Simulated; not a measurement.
**From HSE06 to G0W0: PbF2 (Pnma)**

How far does one-shot GW move the HSE06 gap of PbF2 (Pnma)?

Calculated with the unnamed code; HSE06, then G0W0 on it, plane waves, PAW.

The database entry behind the starting cell differs from later determinations by our own check (about 0.2 % short), so it need not match the best structure at ambient conditions.

### 1. The structure

It takes space group Pnma (No. 62, orthorhombic). Conventional cell: a = 6.427 Å, b = 3.891 Å, c = 7.636 Å, α = 90.00°, β = 90.00°, γ = 90.00°. Nearest to Pb lie 5 F at 2.48 to 2.57 Å. Nearest to F lie 4 Pb at 2.48 to 2.51 Å. F has 1 Pb at 2.57 Å nearest. Farther neighbours and most contacts between anions are not listed.

The cell and positions come from the Crystallography Open Database and are kept as given unless a step says otherwise. Spin-orbit coupling is left out unless a step names it. The default PAW set here is soft_2. Its files were made with PBE.

### 2. The starting point: HSE06

HSE06 mixes in a quarter of exact exchange at short range.

This step: DFT, HSE06, plane waves, PAW.

Input file input.yaml:

```yaml
crystal:
  lattice:
    - [6.42689, 0.0, 0.0]
    - [0.0, 3.89098, 0.0]
    - [0.0, 0.0, 7.63574]
  atoms:
    - { symbol: Pb, position: [0.756, 0.75, 0.103] }
    - { symbol: Pb, position: [0.244, 0.25, 0.897] }
    - { symbol: Pb, position: [0.744, 0.25, 0.603] }
    - { symbol: Pb, position: [0.256, 0.75, 0.397] }
    - { symbol: F, position: [0.142, 0.75, 0.085] }
    - { symbol: F, position: [0.858, 0.25, 0.915] }
    - { symbol: F, position: [0.358, 0.25, 0.585] }
    - { symbol: F, position: [0.642, 0.75, 0.415] }
    - { symbol: F, position: [0.551, 0.75, 0.814] }
    - { symbol: F, position: [0.449, 0.25, 0.186] }
    - { symbol: F, position: [0.949, 0.25, 0.314] }
    - { symbol: F, position: [0.051, 0.75, 0.686] }
kpoints:
  mp_grid: { grid: [2, 4, 2] }
  band_path:
    path:
      - [0.0, 0.0, 0.0]
      - [0.5, 0.0, 0.0]
      - [0.5, 0.5, 0.0]
      - [0.0, 0.5, 0.0]
      - [0.0, 0.0, 0.5]
      - [0.5, 0.0, 0.5]
      - [0.5, 0.5, 0.5]
      - [0.0, 0.5, 0.5]
    npoints: 1
hamiltonian:
  xc: hse06
scf:
  occupations: { method: fixed }
  n_extra_bands: 8
output:
  forces: true
  stress: true
  eigenvalues: true
```

Run with:

```sh
> dft run input.yaml --threads 3 --pin off --max-ram 64512MiB --backend cuda --events-out ev --progress --plain --runs-dir out --devices 1 --max-vram 24GiB  # rebuilt from the run's record
```

Numbers of over 12 decimals in the logs are rounded to 6 here.

Log:

```text
Warning: output.stress: scf.convergence.dr2_threshold = 1e-7 eV (the SCF's general default) is looser than the 1.2e-9 eV advised for a printed stress (1e-10 eV for each atom of the cell: 12). What an SCF threshold leaves in a stress goes as its square root, and in the free energy as the threshold itself, and one threshold admits the most on a small cell: [figures from the program's tests cut] Set scf.convergence.dr2_threshold to 1.2e-9 eV or tighter. The threshold is an SCF's pass mark: one that does not reach it within its budget of iterations ends unconverged, or closes short of it on a stop that the run arms, and scf.convergence.dr2_threshold's page says what that costs each kind of run
Warning: output.stress: scf.exx.energy_threshold = 1e-6 eV is looser than the 1.2e-7 eV advised for a stress under a hybrid functional (1e-8 eV for each atom of the cell: 12). Every SCF of the exchange loop can meet its threshold on dr2 while the loop round them stops early: no threshold on dr2 bounds what that leaves in the stress. Set scf.exx.energy_threshold to 1.2e-7 eV or tighter. The threshold is the loop's pass mark: a loop that does not reach it within its budget of cycles ends unconverged, and scf.exx.energy_threshold's page has the law
scf.n_extra_bands = 8 over 56 filled bands (N_el = 112.0): the run solves 64 bands
GPUs: using 1 of 1 available (devices: 1).
Engine: dft, x86_64-unknown-linux-gnu
Pseudopotentials: kind: paw
Pseudopotential: Pb, paw, valence charge 14, recommended cutoff 420 eV (normal), Pb.paw
Pseudopotential: F, paw, valence charge 7, recommended cutoff 420 eV (normal), F.paw
Functional definition: HSE06
  parameter a = 0.25
  parameter omega = 0.11/bohr
  exchange = pbe_x - a*pbe_x_sr(omega) + a*exact_x_sr(omega)
  correlation = pbe_c
davidson cushion auto → on  (no smearing: the cushion is to keep the highest requested band from converging to the state above it; pin scf.eigensolver.cushion to override)
device memory: the entry about to start is reckoned to put 3.4 GiB on a device that reports 60.2 GiB free (of which the cap on the GPU budget leaves the run 24.0 GiB)
GPU FFT provider: cuFFT
GPU libraries: cuBLAS 13.8.2, cuFFT 12.4.0, cuSOLVER 12.3.4
Crystal: 12 atoms, lattice volume = 190.946 Å³
Basis set: ecut = 420 eV, 3749 PW (Γ), exchange–correlation on 90×54×108 points (8 copies of the dense FFT grid, shifted against one another)
Bands: 64, of which v1, the nominal top of the filled ones, is band 56 counted from 1 (55 counted from 0)
Symmetry: 8 space group operations
Space group: Pnma (ITA 62), of the structure as read, at distance tolerance 5.8e-5 Å
k-points: 12 of 16
Non-local potential: Pb, projectors of the file, l = 0: 2, l = 1: 2, l = 2: 2, l = 3: 2
Non-local potential: F, projectors of the file, l = 0: 2, l = 1: 2, l = 2: 1
PAW form: soft (Blöchl's): semilocal exchange-correlation on the pseudo side does not see the compensation charge
PAW frozen core: Pb, regenerated for the run's functional, and the local potential with it (the file was generated under x = pbe(κ = 0.804, μ = 0.219515), c = pbe(β = 0.066725))
PAW frozen core: F, regenerated for the run's functional, and the local potential with it (the file was generated under x = pbe(κ = 0.804, μ = 0.219515), c = pbe(β = 0.066725))
PAW one-centre angular grid: Pb, 590 points (default); XC on 64 Gauss nodes
PAW one-centre angular grid: F, 110 points (default); XC on 64 Gauss nodes
Initial density: superposition of atomic densities (neutral atoms: chi_scale 0, normalization atom), corrected by the library's trained network
Initial wavefunctions: pseudopotential atomic-orbital guess
GPU buffer pool allocated for 65610 grid points (all kernels)
GPU transforms: local potential and band sums: pruned to the plane-wave sphere, on 45×27×54
Functional: x = pbe(κ = 0.804, μ = 0.219515), c = pbe(β = 0.066725), warm-up for x = pbe(κ = 0.804, μ = 0.219515) + 0.25 (exact − pbe) at short range (hse, ω = 0.207870 Å⁻¹), c = pbe(β = 0.066725); HSE06 as pw.x's `hse` composes it (authors' and Libxc's form: `xc: wpbeh`)
SCF iter   1: F=—  HF=-54098.153611 eV  |F-HF|=—  |Δ(HF+E_count)|=         —  Δρ=1.02e-3  dr2=9.86e-4  ethr=1.77e-3  ⟨swp⟩=2.0  Hψ=4933  notcnv=0
preconditioner: auto → none  [insulator: Δε(μ)=4.222 eV  Ē_g=15.474 eV  n_scr=44 (ndim 8)  ℏωp=28.4 eV  f_vac=0.025]
SCF iter   2: F=-54098.156286 eV  HF=-54098.155887 eV  |F-HF|=3.99e-4  |Δ(HF+E_count)|=   2.28e-3  Δρ=4.63e-4  dr2=1.23e-4  ethr=8.80e-7  ⟨swp⟩=5.5  Hψ=2989  notcnv=0
SCF 1 stopped early in 2 iterations: F = -54098.156286 eV  dr2 = 1.23e-4
  greatest PAW one-centre occupation: 0.983 electrons in one spin orbital (limit 2), on the Pb atom at site 1 (counted from 0), in its partial waves of l = 2
device memory: the entry about to start is reckoned to put 4.0 GiB (of the 4.0 GiB reckoned in all, the device holds 0.1 GiB already) on a device that reports 58.5 GiB free (of which the cap on the GPU budget leaves the run 23.9 GiB)
GPU FFT provider: cuFFT
GPU libraries: cuBLAS 13.8.2, cuFFT 12.4.0, cuSOLVER 12.3.4
Initial density: handed on by an earlier stage of this run
Initial wavefunctions: those handed on with the density
GPU buffer pool allocated for 65610 grid points (all kernels)
GPU transforms: local potential and band sums: pruned to the plane-wave sphere, on 45×27×54
Functional: x = pbe(κ = 0.804, μ = 0.219515) + 0.25 (exact − pbe) at short range (hse, ω = 0.207870 Å⁻¹), c = pbe(β = 0.066725); HSE06 as pw.x's `hse` composes it (authors' and Libxc's form: `xc: wpbeh`)
Exchange kernel: α = 0.2500, screened, ω = 0.2079 Å⁻¹, Wigner–Seitz truncation, v(0) = 1020.0240 eV·Å³, q-mesh 2×4×2, nearest image of the exchange supercell L = 12.85 Å, pair-density grid 32×20×36, without the augmentation charges, whose exchange is taken in its separable form by FFT convolution over the k-point mesh (sized by the pseudopotential files, 45×27×54 at the most), smooth part of the exact exchange by density-matrix convolution in up to 2.92 GiB of GPU memory as planned if the GPU has room (build and FFT work areas not counted)
Frozen-core exchange: fock
SCF iter   1: F=—  HF=-54110.332037 eV  |F-HF|=—  |Δ(HF+E_count)|=         —  Δρ=1.19e-2  dr2=3.14e-1  ethr=1.10e-6  ⟨swp⟩=7.2  Hψ=4468  notcnv=0
preconditioner: auto → none  [insulator: Δε(μ)=5.632 eV  Ē_g=17.925 eV  n_scr=44 (ndim 8)  ℏωp=28.4 eV  f_vac=0.025]
SCF iter   2: F=—  HF=-54110.248743 eV  |F-HF|=—  |Δ(HF+E_count)|=   8.33e-2  Δρ=8.59e-3  dr2=5.51e-2  ethr=1.10e-6  ⟨swp⟩=5.3  Hψ=3428  notcnv=0
SCF iter   3: F=—  HF=-54110.274369 eV  |F-HF|=—  |Δ(HF+E_count)|=   2.56e-2  Δρ=2.94e-3  dr2=1.22e-2  ethr=1.10e-6  ⟨swp⟩=4.1  Hψ=2895  notcnv=0
SCF iter   4: F=—  HF=-54110.270085 eV  |F-HF|=—  |Δ(HF+E_count)|=   4.28e-3  Δρ=1.09e-3  dr2=1.91e-3  ethr=1.10e-6  ⟨swp⟩=3.2  Hψ=2313  notcnv=0
SCF iter   5: F=—  HF=-54110.272842 eV  |F-HF|=—  |Δ(HF+E_count)|=   2.76e-3  Δρ=9.61e-4  dr2=1.35e-3  ethr=1.10e-6  ⟨swp⟩=3.2  Hψ=2196  notcnv=0
iter 6 solved again at ethr=4.12e-9 eV; its pass at ethr=1.10e-6 eV (dr2=4.61e-6 eV) is discarded
SCF iter   6: F=-54110.272438 eV  HF=-54110.272439 eV  |F-HF|=7.16e-7  |Δ(HF+E_count)|=   4.03e-4  Δρ=6.91e-5  dr2=5.54e-6  ethr=4.12e-9  ⟨swp⟩=5.0  Hψ=4701  notcnv=0
SCF 2 stopped early in 6 iterations: F = -54110.272438 eV  dr2 = 5.54e-6
  Residual-converged pass: ⟨swp⟩=3.0  Hψ=2177  notcnv=0  max |occ|·‖R‖ = 5.4e-6 eV (tolerance 6.7e-6 eV)  dr2=5.55e-6  dr2_onsite=5.96e-7  max |Δocc| = 0.0e0
  greatest PAW one-centre occupation: 0.984 electrons in one spin orbital (limit 2), on the Pb atom at site 3 (counted from 0), in its partial waves of l = 2
hybrid outer 1: dexx = +4.782e-2 eV, tail = 1.48e-4 eV
GPU FFT provider: cuFFT
GPU libraries: cuBLAS 13.8.2, cuFFT 12.4.0, cuSOLVER 12.3.4
GPU buffer pool allocated for 65610 grid points (all kernels)
GPU transforms: local potential and band sums: pruned to the plane-wave sphere, on 45×27×54
Exchange kernel: α = 0.2500, screened, ω = 0.2079 Å⁻¹, Wigner–Seitz truncation, v(0) = 1020.0240 eV·Å³, q-mesh 2×4×2, nearest image of the exchange supercell L = 12.85 Å, pair-density grid 32×20×36, without the augmentation charges, whose exchange is taken in its separable form by FFT convolution over the k-point mesh (sized by the pseudopotential files, 45×27×54 at the most), smooth part of the exact exchange by density-matrix convolution in up to 2.92 GiB of GPU memory as planned if the GPU has room (build and FFT work areas not counted)
Frozen-core exchange: fock
SCF iter   1: F=—  HF=-54110.271800 eV  |F-HF|=—  |Δ(HF+E_count)|=         —  Δρ=7.36e-5  dr2=6.83e-6  ethr=6.61e-7  ⟨swp⟩=2.3  Hψ=1700  notcnv=0
preconditioner: auto → none  [insulator: Δε(μ)=5.527 eV  Ē_g=17.828 eV  n_scr=44 (ndim 8)  ℏωp=28.4 eV  f_vac=0.032]
SCF iter   2: F=—  HF=-54110.271806 eV  |F-HF|=—  |Δ(HF+E_count)|=   5.80e-6  Δρ=3.08e-5  dr2=7.58e-7  ethr=5.99e-9  ⟨swp⟩=4.2  Hψ=2840  notcnv=0
SCF iter   3: F=—  HF=-54110.271806 eV  |F-HF|=—  |Δ(HF+E_count)|=   5.15e-8  Δρ=1.20e-5  dr2=2.55e-7  ethr=5.68e-10  ⟨swp⟩=3.1  Hψ=2045  notcnv=0
SCF iter   4: F=—  HF=-54110.271807 eV  |F-HF|=—  |Δ(HF+E_count)|=   1.71e-6  Δρ=7.90e-6  dr2=8.25e-8  ethr=1.04e-10  ⟨swp⟩=4.7  Hψ=2834  notcnv=0
SCF iter   5: F=—  HF=-54110.271807 eV  |F-HF|=—  |Δ(HF+E_count)|=   2.43e-8  Δρ=1.88e-6  dr2=6.34e-9  ethr=7.19e-11  ⟨swp⟩=3.0  Hψ=1849  notcnv=0
SCF iter   6: F=-54110.271807 eV  HF=-54110.271807 eV  |F-HF|=2.18e-10  |Δ(HF+E_count)|=   1.27e-9  Δρ=5.25e-7  dr2=2.18e-9  ethr=3.83e-12  ⟨swp⟩=4.0  Hψ=2281  notcnv=0
SCF 3 converged in 6 iterations: F = -54110.271807 eV  dr2 = 2.18e-9
  Residual-converged pass: ⟨swp⟩=2.8  Hψ=1647  notcnv=0  max |occ|·‖R‖ = 1.1e-6 eV (tolerance 1.1e-6 eV)  dr2=2.18e-9  dr2_onsite=1.02e-10  max |Δocc| = 0.0e0
  greatest PAW one-centre occupation: 0.984 electrons in one spin orbital (limit 2), on the Pb atom at site 1 (counted from 0), in its partial waves of l = 2
hybrid outer 2: dexx = +1.639e-6 eV, tail = 5.41e-8 eV, Δε = 2.27e-3 eV (about 6.08e-5 eV left of the loop's levels), ΔF = 3.71e-3 eV/Å (tail 5.28e-4)
device memory: the entry about to start is reckoned to put 1.3 GiB on a device that reports 60.2 GiB free (of which the cap on the GPU budget leaves the run 24.0 GiB)
NSCF: frozen V_eff on 8 k-points
hybrid SCF converged: 2 outer / 12 inner (+2 warm-up), last move |dexx| = 1.64e-6 eV, tail = 5.41e-8 eV
Stability not checked: this state was not tested for a lower state beside it, because the functional holds exact exchange (a hybrid, or Hartree-Fock), whose exchange loop this test does not read (fock_operator; see scf.lower_state_search)
Free energy (F): -54110.271807 eV
Frozen-core exchange: fock
Harris-Foulkes:  -54110.271807 eV  (|F-HF|=2.18e-10)
Internal energy: -54110.271807 eV  (E = F + TS)
E sigma→0 (E₀):  -54110.271807 eV
Fermi energy:    5.125959 eV
--- Per-component energies (eV) ---
  E_band       = -601.122175
  E_kinetic    = 2806.564049
  E_local      = -8200.666226  (includes V_loc(G=0)·N_el)
  E_nonlocal   = 1976.844880
  E_hartree    = 3125.069772
  E_xc         = -1217.577069
  E_vxc        = -1076.190835  (∫ρ·V_xc dr)
  E_exx        = -337.788051  (= α·E_x^exact, valence–valence)
  E_paw        = -43198.915917  (= ΣΔE_a)
  E_vpaw       = -1682.256662  (= ΣTr[D̂ρ^β])
  E_aug_tail   = 0.016497  (compensation charges beyond the density's cutoff)
  E_ewald      = -9064.901806
  E_core_change = 1.082064  (= ΣΔE_core)
  E_smearing   = -0.000000  (= −TS)
  E_closure    = -0.000000  (closes the sum)
  Σ components = -54110.271807   (vs F -54110.271807, Δ=0.00e0)
--- Forces (eV/Å), atoms counted from 1 ---
  atom   1  Pb    -0.06351049    -0.00000000    -0.03762099
  atom   2  Pb     0.06351049     0.00000000     0.03762099
  atom   3  Pb     0.06351049    -0.00000000    -0.03762099
  atom   4  Pb    -0.06351049     0.00000000     0.03762099
  atom   5  F     -0.12009771    -0.00000000    -0.46318366
  atom   6  F      0.12009771     0.00000000     0.46318366
  atom   7  F      0.12009771    -0.00000000    -0.46318366
  atom   8  F     -0.12009771     0.00000000     0.46318366
  atom   9  F     -0.09875931     0.00000000     0.20129190
  atom  10  F      0.09875931    -0.00000000    -0.20129190
  atom  11  F      0.09875931     0.00000000     0.20129190
  atom  12  F     -0.09875931    -0.00000000    -0.20129190
  max |Σ_I F_I| component: 1.39e-17 eV/Å
--- Stress (GPa, compression-positive) ---
        0.165820       0.000000      -0.000000
        0.000000       0.010362      -0.000000
       -0.000000      -0.000000      -0.677873
  P = ⅓ Tr σ = -0.1672 GPa (-1.672 kbar)
--- Band table (eV; the first three rows and the last of 12) ---
  k-point 0: bands = [... 52 lower, 3.1358, 4.6245, 4.7730, 5.1260, 10.7197, 11.5615, 12.5170, 12.5324, ... 4 higher]
  k-point 1: bands = [... 52 lower, 3.9031, 3.9031, 4.9038, 4.9038, 11.4110, 11.4110, 12.7378, 12.7378, ... 4 higher]
  k-point 2: bands = [... 52 lower, 3.8715, 4.3856, 4.7504, 4.8921, 11.2803, 12.1819, 12.2071, 12.4711, ... 4 higher]
  k-point 11: bands = [... 52 lower, 4.5993, 4.5993, 4.5993, 4.5993, 11.0262, 11.0262, 11.0262, 11.0262, ... 4 higher]
```

Run time: 24 s. Hardware: 1 × NVIDIA H100 80GB HBM3 (shared by 3 runs) with 3 threads of AMD EPYC 7R13 (Zen 3), shared host; peak memory 2 GiB; 49 s of CPU time.

This step gave:

- gap: 5.526 eV
- valence top at: Γ
- conduction bottom at: T
- least direct gap: 5.594 eV
- exact-exchange fraction: 0.25

Over mesh and listed points the gap is 5.526 eV, from k = Γ to k = (0.000, 0.500, 0.500). The least direct gap found is 5.594 eV, at k = Γ. The program's warnings for this run: stress exchange threshold loose; stress scf threshold loose.

(Continued in part 2 of 2.)

[Paths, hosts, dates, memory and timing lines, banners, echoed tables and standing remarks are left out of the program output.]

[Logs are printed without paths, hosts, clocks, repeated set-up lines and the standing remarks that a program may print on its own settings, such as how far it seeks lower states.]

[Runs of the session that timed out or met a known fault of the program may be left out.]

[Cells called generated may have been cut or substituted from an entry of the Crystallography Open Database or the Materials Project.]

[Hosts, paths, dates, database ids (printed as entryN), source tags and the programs' standing remarks are cut or masked in the printed files.]

[Where an RPA ε∞ is given, it is that of the G0W0 mesh and is not shown converged in it. Names of k-points follow the symmetry that the program found, which can be lower than the space group named. Band edges on a path are those of the sampled points; other points can move an edge, and change direct to indirect where valleys lie close.]

[Hybrid gaps are those of their k-mesh and are not shown converged in it.]
